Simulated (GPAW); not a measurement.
# Cost against accuracy in the optics of Ca3GeS (model structure), part 2 of 2

How far do the settings move the optical read-outs of Ca3GeS (model structure)? The structure is a model built here, which may or may not match a known phase. It was built so: All O replaced by S and Sn replaced by Ge in the Pm-3m structure of Ca3SnO. The cell given below was relaxed beforehand with the unnamed code.

GPAW 26.7.0; DFT, PBE, plane-wave PAW (GPAW data sets), scalar-relativistic, RPA, optical limit.

So far. Step 2 (Ground state): There are states at the Fermi level within the smearing, so the occupations stay smeared and the carriers get a Drude term.

### 8. Carrier damping, 0.01 eV

The Drude term's damping is changed.

This step: DFT, PBE, plane-wave PAW (GPAW data sets), scalar-relativistic, RPA, optical limit (GPAW 26.7.0).

Input file df.py:

```python
from gpaw.response.df import DielectricFunction

df = DielectricFunction('full.gpw', frequencies={'type': 'nonlinear', 'domega0': 0.03, 'omega2': 8},
                        ecut=80,
                        eta=0.1,
                        nbands=39,
                        rate=0.01,
                        txt='df.txt')
for direction in ['x']:
    df.get_dielectric_function(xc='RPA', direction=direction, filename=f'df_{direction}.csv')
```

Run with:

```
$ OMP_NUM_THREADS=1 python df.py
```

Numbers of over 12 decimals in the logs are rounded to 6 here.

The log of the run:

```text
Using integrator: PointIntegrator
NonLinearFrequencyDescriptor(from 0.000 to 49.084 eV, 463 points)
Nonperiodic BCs:  [False False False]
Using integrator: PointIntegrator
NonLinearFrequencyDescriptor(from 0.000 to 49.084 eV, 463 points)
Nonperiodic BCs:  [False False False]
Using integrator: PointIntegrator

Calculating chi0 body with:
    Ground state adapter containing:
    Number of spins: 1
    Number of kpoints: 216
    Number of irreducible kpoints: 20
    Number of completely occupied states: 17
    Number of partially occupied states: 26

[...]
Integral kind: spectral function wings

Calculating drude chi0 with:
    Number of frequency points:463
    Plasma frequency decay rate: 0.01 eV

    Ground state adapter containing:
    Number of spins: 1
    Number of kpoints: 216
    Number of irreducible kpoints: 20
    Number of completely occupied states: 17
    Number of partially occupied states: 26

Symmetries of q_c:
    Direct symmetries (Uq -> q): 48
    Indirect symmetries (TUq -> q): 0
In total 48 allowed symmetries.

20 groups of equivalent kpoints. 90.740741% reduction.

Integral kind: intraband
Plasma frequency:
[[0.21+0.j 0.  +0.j 0.  +0.j]
 [0.  +0.j 0.21+0.j 0.  +0.j]
 [0.  +0.j 0.  +0.j 0.21+0.j]]
```

The Im ε has structure finer than the step of the table below, so its rows give means over 0.25 eV, whole bins alone (the curve runs from 0.305 to 9.22 eV). Peaks (eV: height): base run 0.716: 24.5, 1.521: 16.0, 1.985: 16.8, 2.819: 11.9; carrier damping, 0.01 eV 0.716: 24.5, 1.521: 16.0, 1.985: 16.8, 2.819: 11.9.

The runs together. The Im ε by photon energy; means over each step:

| photon energy (eV) | base run | carrier damping, 0.01 eV |
| --- | --- | --- |
| 0.50 | 18.4 | 18.4 |
| 0.75 | 20.5 | 20.5 |
| 1.00 | 13.6 | 13.6 |
| 1.25 | 10.4 | 10.3 |
| 1.50 | 14.7 | 14.7 |
| 1.75 | 11.3 | 11.3 |
| 2.00 | 15.3 | 15.3 |
| 2.25 | 10.3 | 10.3 |
| 2.50 | 7.27 | 7.27 |
| 2.75 | 10.4 | 10.4 |
| 3.00 | 8.76 | 8.76 |
| 3.25 | 7.12 | 7.12 |
| 3.50 | 6.59 | 6.59 |
| 3.75 | 5.37 | 5.37 |
| 4.00 | 4.01 | 4.01 |
| 4.25 | 4.09 | 4.09 |
| 4.50 | 3.98 | 3.98 |
| 4.75 | 4.23 | 4.23 |
| 5.00 | 4.43 | 4.43 |
| 5.25 | 4.26 | 4.26 |
| 5.50 | 2.93 | 2.93 |
| 5.75 | 2.17 | 2.17 |
| 6.00 | 2.33 | 2.33 |
| 6.25 | 2.03 | 2.03 |
| 6.50 | 1.61 | 1.61 |
| 6.75 | 2.01 | 2.01 |
| 7.00 | 2.11 | 2.11 |
| 7.25 | 1.73 | 1.73 |
| 7.50 | 1.66 | 1.66 |
| 7.75 | 2.38 | 2.38 |
| 8.00 | 2.29 | 2.29 |
| 8.25 | 1.54 | 1.54 |
| 8.50 | 1.40 | 1.40 |
| 8.75 | 1.52 | 1.52 |
| 9.00 | 2.27 | 2.27 |

### 9. Coarser mesh, 4×4×4

A change of the response mesh tests the sum over the zone.

This step: DFT, PBE, plane-wave PAW (GPAW data sets), scalar-relativistic, bands at fixed density (GPAW 26.7.0).

Input file nscf.py:

```python
from ase.dft.bandgap import bandgap
from gpaw import GPAW, FermiDirac

calc = GPAW('gs.gpw').fixed_density(kpts={'size': (4, 4, 4), 'gamma': True}, nbands=45, convergence={'bands': 39},
                                    occupations=FermiDirac(0.05), txt='nscf.txt')
print('gap (eV)', bandgap(calc, output=None)[0])
print('direct gap (eV)', bandgap(calc, direct=True, output=None)[0])
calc.write('full.gpw', mode='all')
```

Run with:

```
$ OMP_NUM_THREADS=1 python nscf.py
```

The log of the run:

```text
Diagonalizing LCAO Hamiltonian
Converting LCAO to pw mode
convergence criteria:
- Maximum integral of absolute [eigenst]ate change: 4e-08 eV^2 / valence electron
maximum number of iterations: 150

SCF iterations
|iter     |      energy | eigst |  dens |
|iter:   1||             | +3.01 |       |
|iter:   2||             | +1.64 |       |
|iter:   3||             | +0.87 |       |
[...]
|iter:  11||             | -6.49 |       |
|iter:  12||             | -7.26 |       |
|iter:  13||             | -7.78c|       |
SCF steps: 13
  __  _  _
 | _ |_)|_||  |
 |__||  | ||/\| - 26.7.0

Versions:
  Python: 3.12.14
  ASE:    3.29.0
  Numpy:  2.5.5
  Scipy:  1.18.1
  Libxc:  7.0.0

Input parameters:
  mode=PW(ecut=500.0),
  convergence={'bands': 39},
  gpts=array([28, 28, 28]),
  kpts=MonkhorstPack(size=(4, 4, 4), gamma=True),
  maxiter=150,
  nbands=45,
  occupations=Occupations(name='fermi-dirac', width=0.05, fixmagmom=False),
  parallel={},
  xc=XC(name='PBE')

--- standard output ---
gap (eV) 0.0
direct gap (eV) 0.0
```

### 10. Dielectric function on the coarser mesh, 4×4×4

The spectrum is a sum over the zone, so the mesh is the first thing to converge.

This step: DFT, PBE, plane-wave PAW (GPAW data sets), scalar-relativistic, RPA, optical limit (GPAW 26.7.0).

df.py, as its differences from that of step 8:

```diff
@@ -6,3 +6,3 @@
                         nbands=39,
-                        rate=0.01,
+                        rate=0.05,
                         txt='df.txt')
```

Run with:

```
$ OMP_NUM_THREADS=1 python df.py
```

The log of the run:

```text
Using integrator: PointIntegrator
NonLinearFrequencyDescriptor(from 0.000 to 49.084 eV, 463 points)
Nonperiodic BCs:  [False False False]
Using integrator: PointIntegrator
NonLinearFrequencyDescriptor(from 0.000 to 49.084 eV, 463 points)
Nonperiodic BCs:  [False False False]
Using integrator: PointIntegrator

Calculating chi0 body with:
    Ground state adapter containing:
    Number of spins: 1
    Number of kpoints: 64
    Number of irreducible kpoints: 10
    Number of completely occupied states: 17
    Number of partially occupied states: 26

[...]
Integral kind: spectral function wings

Calculating drude chi0 with:
    Number of frequency points:463
    Plasma frequency decay rate: 0.05 eV

    Ground state adapter containing:
    Number of spins: 1
    Number of kpoints: 64
    Number of irreducible kpoints: 10
    Number of completely occupied states: 17
    Number of partially occupied states: 26

Symmetries of q_c:
    Direct symmetries (Uq -> q): 48
    Indirect symmetries (TUq -> q): 0
In total 48 allowed symmetries.

10 groups of equivalent kpoints. 84.375% reduction.

Integral kind: intraband
Plasma frequency:
[[0.13+0.j 0.  +0.j 0.  +0.j]
 [0.  +0.j 0.13+0.j 0.  +0.j]
 [0.  +0.j 0.  +0.j 0.13+0.j]]
```

The sum runs over mesh points 0.30 Å⁻¹ apart with no interpolation, so peaks are partly noise of the mesh, and the Drude plasma energy, a sum over the Fermi surface, isn't converged.

The Im ε has structure finer than the step of the table below, so its rows give means over 0.25 eV, whole bins alone (the curve runs from 0.305 to 9.22 eV). Peaks (eV: height): base run 0.716: 24.5, 1.521: 16.0, 1.985: 16.8, 2.819: 11.9; dielectric function on the coarser mesh, 4×4×4 1.110: 30.3, 1.486: 17.4, 2.095: 18.5, 3.058: 10.0.

The runs together. The Im ε by photon energy; means over each step:

```csv
photon energy (eV),base run,"dielectric function on the coarser mesh, 4×4×4"
0.50,18.4,41.9
0.75,20.5,16.0
1.00,13.6,20.5
1.25,10.4,18.6
1.50,14.7,15.8
1.75,11.3,10.7
2.00,15.3,15.4
2.25,10.3,13.3
2.50,7.27,6.94
2.75,10.4,7.80
3.00,8.76,9.85
3.25,7.12,8.37
3.50,6.59,6.67
3.75,5.37,4.92
4.00,4.01,4.50
4.25,4.09,4.28
4.50,3.98,4.17
4.75,4.23,3.68
5.00,4.43,4.41
5.25,4.26,4.07
5.50,2.93,3.17
5.75,2.17,2.52
6.00,2.33,1.87
6.25,2.03,1.91
6.50,1.61,2.18
6.75,2.01,2.22
7.00,2.11,1.93
7.25,1.73,1.54
7.50,1.66,1.72
7.75,2.38,2.62
8.00,2.29,2.72
8.25,1.54,1.25
8.50,1.40,1.34
8.75,1.52,1.36
9.00,2.27,1.39
```

### 11. Outcome

What this shows: The carriers' damping of 0.05 eV is typed, not computed; it shapes the response at the lowest energies. The curves end at 9 eV, about where the summed bands run out. GPAW's carrier term has the form −ωp²/(ω + i·rate)², which damps like twice the rate and fails at low energy, so the curves leave the lowest energies out. In the base run the sum runs over mesh points 0.20 Å⁻¹ apart with no interpolation, so peaks are partly noise of the mesh, and the Drude plasma energy, a sum over the Fermi surface, isn't converged.

[Machine, clock and banner lines and Python warnings are left out of the logs.]

[Logs are printed without paths, hosts, clocks, repeated set-up lines and the standing remarks that a program may print on its own settings, such as how far it seeks lower states.]

[Hosts, paths, dates, database ids (printed as entryN), source tags and the programs' standing remarks are cut or masked in the printed files.]
